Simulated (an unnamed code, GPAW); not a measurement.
## Dielectric function and optical constants of BeH2S2 (model structure)

Wanted: where BeH2S2 (model structure) starts to absorb, how strongly, and its refractive index. The cell was made here by substitution or stacking, whether or not such a phase is known. It was built so: All Mg replaced by Be and O replaced by S in the C2/m structure of MgH2O2. The cell is first relaxed with the unnamed code.

Main program and level: GPAW 26.7.0; DFT, RPBE, plane-wave PAW (GPAW data sets), scalar-relativistic, RPA, optical limit.

Report form: the programs' logs are mostly left out.

### Step 1. The structure

Symmetry: C2/m, No. 12, monoclinic system. The conventional cell has a = 5.936 Å, b = 3.427 Å, c = 5.203 Å, α = 90.00°, β = 90.00°, γ = 90.00°. Nearest to S lie 1 H at 1.04 Å and 3 Be at 2.28 Å. Nearest to Be lie 6 S at 2.28 Å. H has 1 S at 1.04 Å nearest. All Mg replaced by Be and O replaced by S in the C2/m structure of MgH2O2. Farther neighbours and most contacts between anions are not listed.

### Step 2. Relaxation

Spectra hang on bond lengths, so the cell is first brought to its minimum.

This step: DFT, RPBE, plane-wave PAW, default files, scalar-relativistic, relaxation (unnamed code).

input.yaml

```yaml
crystal:
  lattice:
    - [2.96794816, -1.71354567, 0.0]
    - [2.96794816, 1.71354567, 0.0]
    - [0.0, 0.0, 5.20269045]
  atoms:
    - { symbol: S, position: [0.6667, 0.6667, 0.2187] }
    - { symbol: S, position: [0.3333, 0.3333, 0.7813] }
    - { symbol: Be, position: [0.0, 0.0, 0.0] }
    - { symbol: H, position: [0.6384, 0.6384, 0.4161] }
    - { symbol: H, position: [0.3616, 0.3616, 0.5839] }
kpoints:
  mp_grid: { grid: [8, 8, 5] }
scf:
  occupations: { method: fermi_dirac, width: 0.05 }
hamiltonian:
  xc: rpbe
output:
  forces: true
  stress: true
relax:
  f_tol: 0.02
  max_steps: 50
  cell: {}
```

The run is started by

```
$ dft run input.yaml --threads 1 --pin off --max-ram 4096MiB --backend cpu --events-out ev --progress --plain --runs-dir out
```

The job ended after 1.7 min (1 thread of Arm Neoverse V2, shared host; peak memory 0.39 GiB).

Relaxation path (22 of 25):

```
step  energy less that of the first step (eV)  largest force component (eV/Å)  pressure (GPa)  volume (Å³)
   1                                   0.0000                         18.1283           47.21        52.92
   2                                  -3.7840                          5.5680           17.69        58.63
   3                                  -4.5822                          1.5246            5.72        62.13
   4                                  -4.6658                          0.6056            0.28        66.50
   6                                  -4.7673                          0.1660            0.53        71.84
   7                                  -4.7693                          0.1277            0.29        72.71
   8                                  -4.7708                          0.0207            0.00        73.15
   9                                  -4.7709                          0.0160           -0.02        73.27
  10                                  -4.7709                          0.0044            0.01        73.24
 11*                                  -4.8105                          0.0572            0.33        73.24
  12                                  -4.8194                          0.0372            0.20        75.24
  14                                  -4.8246                          0.0446           -0.01        77.28
  15                                  -4.8279                          0.0886            0.25        80.12
  16                                  -4.8284                          0.0335            0.04        81.56
  17                                  -4.8281                          0.0605            0.03        82.16
  18                                  -4.8285                          0.0040            0.03        81.78
  19                                  -4.8283                          0.0141           -0.01        82.25
 20*                                  -4.8339                          0.0102            0.02        82.25
  22                                  -4.8339                          0.0109            0.02        84.51
  23                                  -4.8339                          0.0004            0.00        84.61
  24                                  -4.8337                          0.0008            0.00        84.99
 25*                                  -4.8347                          0.0009            0.00        84.99
```

Relaxation steps marked * repeat the geometry before them on a plane-wave basis chosen anew for their cell, so energy and pressure can jump there. Other such steps can lie between the rows shown. Relaxation step 17 was tried and not accepted.

Forces are held to the 4 operations that the run works with; a distortion that breaks them can't arise in this run.

```
     cell as run  before  after   change
           a (Å)   3.427  3.588   +4.7 %
           b (Å)   3.427  3.588   +4.7 %
           c (Å)   5.203  7.623  +46.5 %
           α (°)   90.00  89.43   -0.6 %
           β (°)   90.00  89.43   -0.6 %
volume (Å³/atom)   10.58  17.00  +60.6 %
```

The atoms that moved most (Å, as changes of fractional coordinates times the final cell):

| atom | dx | dy | dz | length |
| --- | --- | --- | --- | --- |
| H5 | -0.145 | 0.000 | 0.689 | 0.705 |
| H4 | 0.145 | 0.000 | -0.689 | 0.705 |
| S2 | 0.015 | 0.000 | 0.542 | 0.542 |
| S1 | -0.015 | 0.000 | -0.542 | 0.542 |

The relaxed structure:

```
S Be H
1.0
     3.10721   -1.79433    0.02082
     3.10721    1.79433    0.02082
     0.03649    0.00000    7.62258
S Be H
2 1 2
Direct
  0.66467 0.66467 0.14762
  0.33533 0.33533 0.85238
  0.00000 0.00000 0.00000
  0.66228 0.66228 0.32552
  0.33772 0.33772 0.67448
```

The relaxation ends with a largest force component of 9.3e-4 eV/Å and a pressure of 0.00 GPa.

### Step 3. Ground state

First the ground state: is it a metal or has it a gap?

This step: DFT, RPBE, plane-wave PAW (GPAW data sets), scalar-relativistic, ground state (GPAW 26.7.0).

gs.py

```python
from ase import Atoms
from ase.dft.bandgap import bandgap
from gpaw import GPAW, PW, FermiDirac

atoms = Atoms(['S', 'S', 'Be', 'H', 'H'],
              cell=[[3.10721420, -1.79432976, 0.02081517],
                    [3.10721420, 1.79432976, 0.02081517],
                    [0.03648813, 0.00000000, 7.62257862]],
              scaled_positions=[[0.66466727, 0.66466727, 0.14761598],
                                [0.33533273, 0.33533273, 0.85238402],
                                [0.00000000, 0.00000000, 1.00000000],
                                [0.66228474, 0.66228474, 0.32552097],
                                [0.33771526, 0.33771526, 0.67447903]],
              pbc=[True, True, True])
atoms.calc = GPAW(mode=PW(450), xc='RPBE', kpts={'size': (7, 7, 3), 'gamma': True},
                  occupations=FermiDirac(0.05), maxiter=150, txt='gs.txt')
print('energy (eV)', atoms.get_potential_energy())
print('Fermi level (eV)', atoms.calc.get_fermi_level())
print('valence electrons', atoms.calc.get_number_of_electrons())
print('gap (eV)', bandgap(atoms.calc, output=None)[0])
print('direct gap (eV)', bandgap(atoms.calc, direct=True, output=None)[0])
atoms.calc.write('gs.gpw')
```

The run is started by

```
$ OMP_NUM_THREADS=1 python gs.py
```

This step gave:

| Item | Value |
| --- | --- |
| energy | -18.88 eV |
| Fermi energy | 2.580 eV |
| gap on the k-mesh | 2.503 eV |
| direct gap on the mesh | 2.838 eV |
| electrons | 16 |

There is a gap, 2.50 eV on this mesh (points off the mesh can give less), so no carriers' term is needed.

### Step 4. Bands for the response

At the fixed density, many empty bands are solved on the mesh of the response, since the spectrum sums over them.

This step: DFT, RPBE, plane-wave PAW (GPAW data sets), scalar-relativistic, bands at fixed density (GPAW 26.7.0).

nscf.py

```python
from ase.dft.bandgap import bandgap
from gpaw import GPAW, FermiDirac

calc = GPAW('gs.gpw').fixed_density(kpts={'size': (8, 8, 4), 'gamma': True}, nbands=43, convergence={'bands': 37},
                                    occupations=FermiDirac(0.001), txt='nscf.txt')
print('gap (eV)', bandgap(calc, output=None)[0])
print('direct gap (eV)', bandgap(calc, direct=True, output=None)[0])
print('top band over the Fermi level (eV)', min(calc.get_eigenvalues(kpt=k)[36] for k in range(len(calc.get_ibz_k_points()))) - calc.get_fermi_level())
calc.write('full.gpw', mode='all')
```

The run is started by

```
$ OMP_NUM_THREADS=1 python nscf.py
```

Numbers from this step:

| Quantity | Value |
| --- | --- |
| gap on the k-mesh | 2.483 eV |
| direct gap on the mesh | 2.804 eV |

### Step 5. Dielectric function, RPA

Transitions between filled and empty bands, summed over the zone, give the optical response, so mesh, band count and broadening shape it.

The induced potential is part of this response.

This step: DFT, RPBE, plane-wave PAW (GPAW data sets), scalar-relativistic, RPA, optical limit (GPAW 26.7.0).

df.py

```python
from gpaw.response.df import DielectricFunction

df = DielectricFunction('full.gpw', frequencies={'type': 'nonlinear', 'domega0': 0.03, 'omega2': 8},
                        ecut=50,
                        eta=0.2,
                        nbands=37,
                        txt='df.txt')
for direction in ['x', 'y', 'z']:
    df.get_dielectric_function(xc='RPA', direction=direction, filename=f'df_{direction}.csv')
```

The run is started by

```
$ OMP_NUM_THREADS=1 python df.py
```

This step gave:

- electronic dielectric constant ε∞, mean over x, y and z (by symmetry where fewer were run): 3.363
- centre of weight of the strongest loss peak in the window: 16.93 eV

Some rows of df_x.csv (energy; Re and Im without local fields; Re and Im with them):

```text
0.000000, 4.230943, -0.000000, 3.769333, -0.000000
0.555532, 4.257532, 0.019551, 3.792823, 0.017303
1.143969, 4.348978, 0.044306, 3.874020, 0.039538
1.768324, 4.541545, 0.084885, 4.047252, 0.077253
2.431988, 4.950778, 0.208965, 4.426632, 0.200098
3.138794, 5.421648, 0.908002, 4.841500, 0.924111
3.893091, 5.641360, 1.176670, 4.831633, 1.182183
4.699832, 4.362116, 2.161476, 3.473916, 2.036559
5.564682, 7.595504, 3.371564, 5.718335, 2.634180
6.494155, 0.855651, 10.056820, 2.542457, 7.818937
7.495775, 0.709410, 6.479936, 1.596476, 5.018920
8.578281, -0.385612, 2.741695, -0.340223, 2.429594
9.751884, 0.091033, 2.660464, 0.240602, 1.997280
11.028587, -0.359010, 2.139845, 0.036643, 1.685571
12.422601, -0.325847, 1.584847, 0.103993, 1.219772
13.950874, -0.271974, 1.207971, 0.226414, 1.146905
15.633783, -0.136596, 0.486735, 0.020509, 0.592933
17.496047, 0.135942, 0.376551, 0.296742, 0.421588
19.567954, 0.265602, 0.325884, 0.488425, 0.364303
```

The Im ε has structure finer than the step of the table below, so its rows give means over 1 eV, whole bins alone (the curve runs from 0 to 20.7 eV). Peaks (eV: height): E ∥ x or y 4.5: 3.17, 6.4: 7.92, 7.7: 5.47; E ∥ z 7.7: 1.63, 8.8: 2.32, 13.3: 3.03.

Sum at mesh points, not converged in k; values under the direct gap are tails of Lorentzian lines. The Im ε by photon energy; means over each step:

```csv
photon energy (eV),E ∥ x or y,E ∥ z
1,0.0345,0.00823
2,0.114,0.0198
3,0.724,0.0541
4,1.68,0.290
5,1.92,0.478
6,4.72,0.736
7,5.05,1.32
8,4.13,1.48
9,2.25,2.19
10,1.91,2.01
11,1.76,2.56
12,1.40,2.66
13,1.17,2.86
14,1.15,2.58
15,0.989,1.77
16,0.581,1.24
17,0.488,0.889
18,0.402,0.640
19,0.382,0.555
20,0.353,0.465
```

The reflectivity at normal incidence has structure finer than the step of the table below, so its rows give means over 0.5 eV, whole bins alone (the curve runs from 0 to 20.7 eV). Peaks (eV: height): E ∥ x or y 4.38: 19.0, 6.55: 33.1, 7.97: 34.0, 10.88: 19.1, 15.34: 22.3; E ∥ z 8.70: 13.0, 14.49: 25.3, 15.54: 26.1, 16.85: 25.0.

Sum at mesh points, not converged in k. The reflectivity at normal incidence by photon energy; means over each step:

```
photon energy (eV)  E ∥ x or y (%)  E ∥ z (%)
               0.5            10.3       5.30
               1.0            10.6       5.37
               1.5            11.0       5.48
               2.0            11.7       5.65
               2.5            12.9       5.90
               3.0            14.1       6.28
               3.5            14.2       6.87
               4.0            15.8       7.23
               4.5            16.7       7.19
               5.0            14.1       7.83
               5.5            18.8       7.92
               6.0            23.4       8.76
               6.5            31.2       9.47
               7.0            25.1       10.2
               7.5            26.2       10.2
               8.0            32.7       9.08
               8.5            27.0       11.7
               9.0            22.3       12.2
               9.5            18.4       11.0
              10.0            17.8       10.2
              10.5            16.1       12.7
              11.0            18.1       13.4
              11.5            16.9       13.9
              12.0            17.9       14.3
              12.5            14.9       15.8
              13.0            12.1       17.0
              13.5            13.1       20.7
              14.0            12.9       23.0
              14.5            14.4       24.3
              15.0            19.1       21.7
              15.5            19.9       25.1
              16.0            13.3       22.1
              16.5            11.7       21.9
              17.0            10.1       24.7
              17.5            8.44       20.1
              18.0            5.96       16.9
              18.5            5.44       14.1
              19.0            4.73       13.2
              19.5            4.05       11.8
              20.0            3.41       10.2
```

The Im ε, E ∥ x or y has structure finer than the step of the table below, so its rows give means over 1 eV, whole bins alone (the curve runs from 0 to 20.7 eV). Peaks (eV: height): without local fields 4.5: 3.39, 6.4: 11.2, 7.6: 6.58; with local fields 4.5: 3.17, 6.4: 7.92, 7.7: 5.47.

Sum at mesh points, not converged in k; values under the direct gap are tails of Lorentzian lines. Im ε, E ∥ x or y against photon energy; means over each step:

```csv
photon energy (eV),without local fields,with local fields
1,0.0387,0.0345
2,0.122,0.114
3,0.711,0.724
4,1.74,1.68
5,2.11,1.92
6,6.88,4.72
7,6.20,5.05
8,4.43,4.13
9,2.68,2.25
10,2.54,1.91
11,2.27,1.76
12,1.70,1.40
13,1.42,1.17
14,1.20,1.15
15,0.749,0.989
16,0.511,0.581
17,0.430,0.488
18,0.390,0.402
19,0.347,0.382
20,0.320,0.353
```

Sum at mesh points, not converged in k; values under the direct gap are tails of Lorentzian lines. Table of loss function −Im 1/ε at q → 0 by energy loss; read off at these points:

| energy loss (eV) | E ∥ x or y | E ∥ z |
| --- | --- | --- |
| 0.0 | 0 | 0 |
| 1.0 | 0.00226 | 0.00123 |
| 2.0 | 0.00588 | 0.00278 |
| 3.0 | 0.0290 | 0.00601 |
| 4.0 | 0.0466 | 0.0320 |
| 5.0 | 0.0675 | 0.0443 |
| 6.0 | 0.0826 | 0.0647 |
| 7.0 | 0.221 | 0.100 |
| 8.0 | 0.234 | 0.149 |
| 9.0 | 0.435 | 0.193 |
| 10.0 | 0.502 | 0.209 |
| 11.0 | 0.584 | 0.231 |
| 12.0 | 0.727 | 0.282 |
| 13.0 | 0.822 | 0.302 |
| 14.0 | 0.844 | 0.401 |
| 15.0 | 0.935 | 0.568 |
| 15.7 | 1.70 | 0.705 |
| 16.0 | 1.60 | 0.851 |
| 17.0 | 1.62 | 1.06 |
| 18.0 | 1.24 | 1.53 |
| 19.0 | 1.09 | 1.73 |
| 19.7 | 0.925 | 1.77 |
| 20.0 | 0.875 | 1.70 |

From ε follow the optical constants at some laser and lamp lines:

| wavelength (nm) | n xy | k xy | R (%) xy | 1/α xy | n z | k z | R (%) z | 1/α z |
| --- | --- | --- | --- | --- | --- | --- | --- | --- |
| 1550 | 1.95 | 0.007 | 10.4 | 19 µm | 1.60 | 0.002 | 5.3 | 62 µm |
| 800 | 1.99 | 0.015 | 11.0 | 4.2 µm | 1.61 | 0.004 | 5.5 | 15 µm |
| 532 | 2.09 | 0.039 | 12.4 | 1.1 µm | 1.63 | 0.008 | 5.8 | 5.6 µm |
| 450 | 2.17 | 0.112 | 13.7 | 320 nm | 1.65 | 0.011 | 6.1 | 3.3 µm |
| 308 | 2.27 | 0.283 | 15.8 | 86 nm | 1.73 | 0.085 | 7.2 | 287 nm |
| 248 | 2.13 | 0.343 | 14.0 | 58 nm | 1.77 | 0.123 | 7.8 | 160 nm |
| 193 | 2.50 | 1.566 | 32.0 | 9.8 nm | 1.83 | 0.261 | 9.4 | 59 nm |

Below the direct gap, k and the depth come from the tails of the Lorentzian lines, not from transitions.

Rows near the edge hang on the gap, which this functional as a rule makes too small, and phonon-assisted absorption is left out.

### Step 6. What came out

```
electronic dielectric constant ε∞, mean over x, y and z (by symmetry where fewer were run) (RPA) : 3.36
centre of weight of the strongest loss peak in the window, first axis                            : 16.9 eV
```

**Reading.** At this level (RPBE, RPA) BeH2S2 has a mean ε∞ = 3.36 and n = 1.95 at 1550 nm (E ∥ x). The cell grew by 60.6 % in volume. On the mesh the gap is 2.48 eV and the least direct gap 2.80 eV, so on this mesh the band edges lie at different points. Local fields change the static value along x from 4.23 to 3.77 (-11 %). The static values by axis are 3.77 (xy), 2.55 (z). Excitons and phonon-assisted transitions are missing; RPBE gaps are as a rule too small, which pulls the onset down and ε∞ up. The curves end at 21 eV, about where the summed bands run out. The cell grew by 61 % in the relaxation, which can come from the guessed start or, where layers or molecules are weakly bound, from the missing dispersion term; a larger cell lowers ε. The sum runs over mesh points 0.25 Å⁻¹ apart with no interpolation, so peaks are partly noise of the mesh and static values carry its error.

[Machine, clock and banner lines and Python warnings are left out of the logs.]

[Logs are printed without paths, hosts, clocks, repeated set-up lines and the standing remarks that a program may print on its own settings, such as how far it seeks lower states.]

[Hosts, paths, dates, database ids (printed as entryN), source tags and the programs' standing remarks are cut or masked in the printed files.]
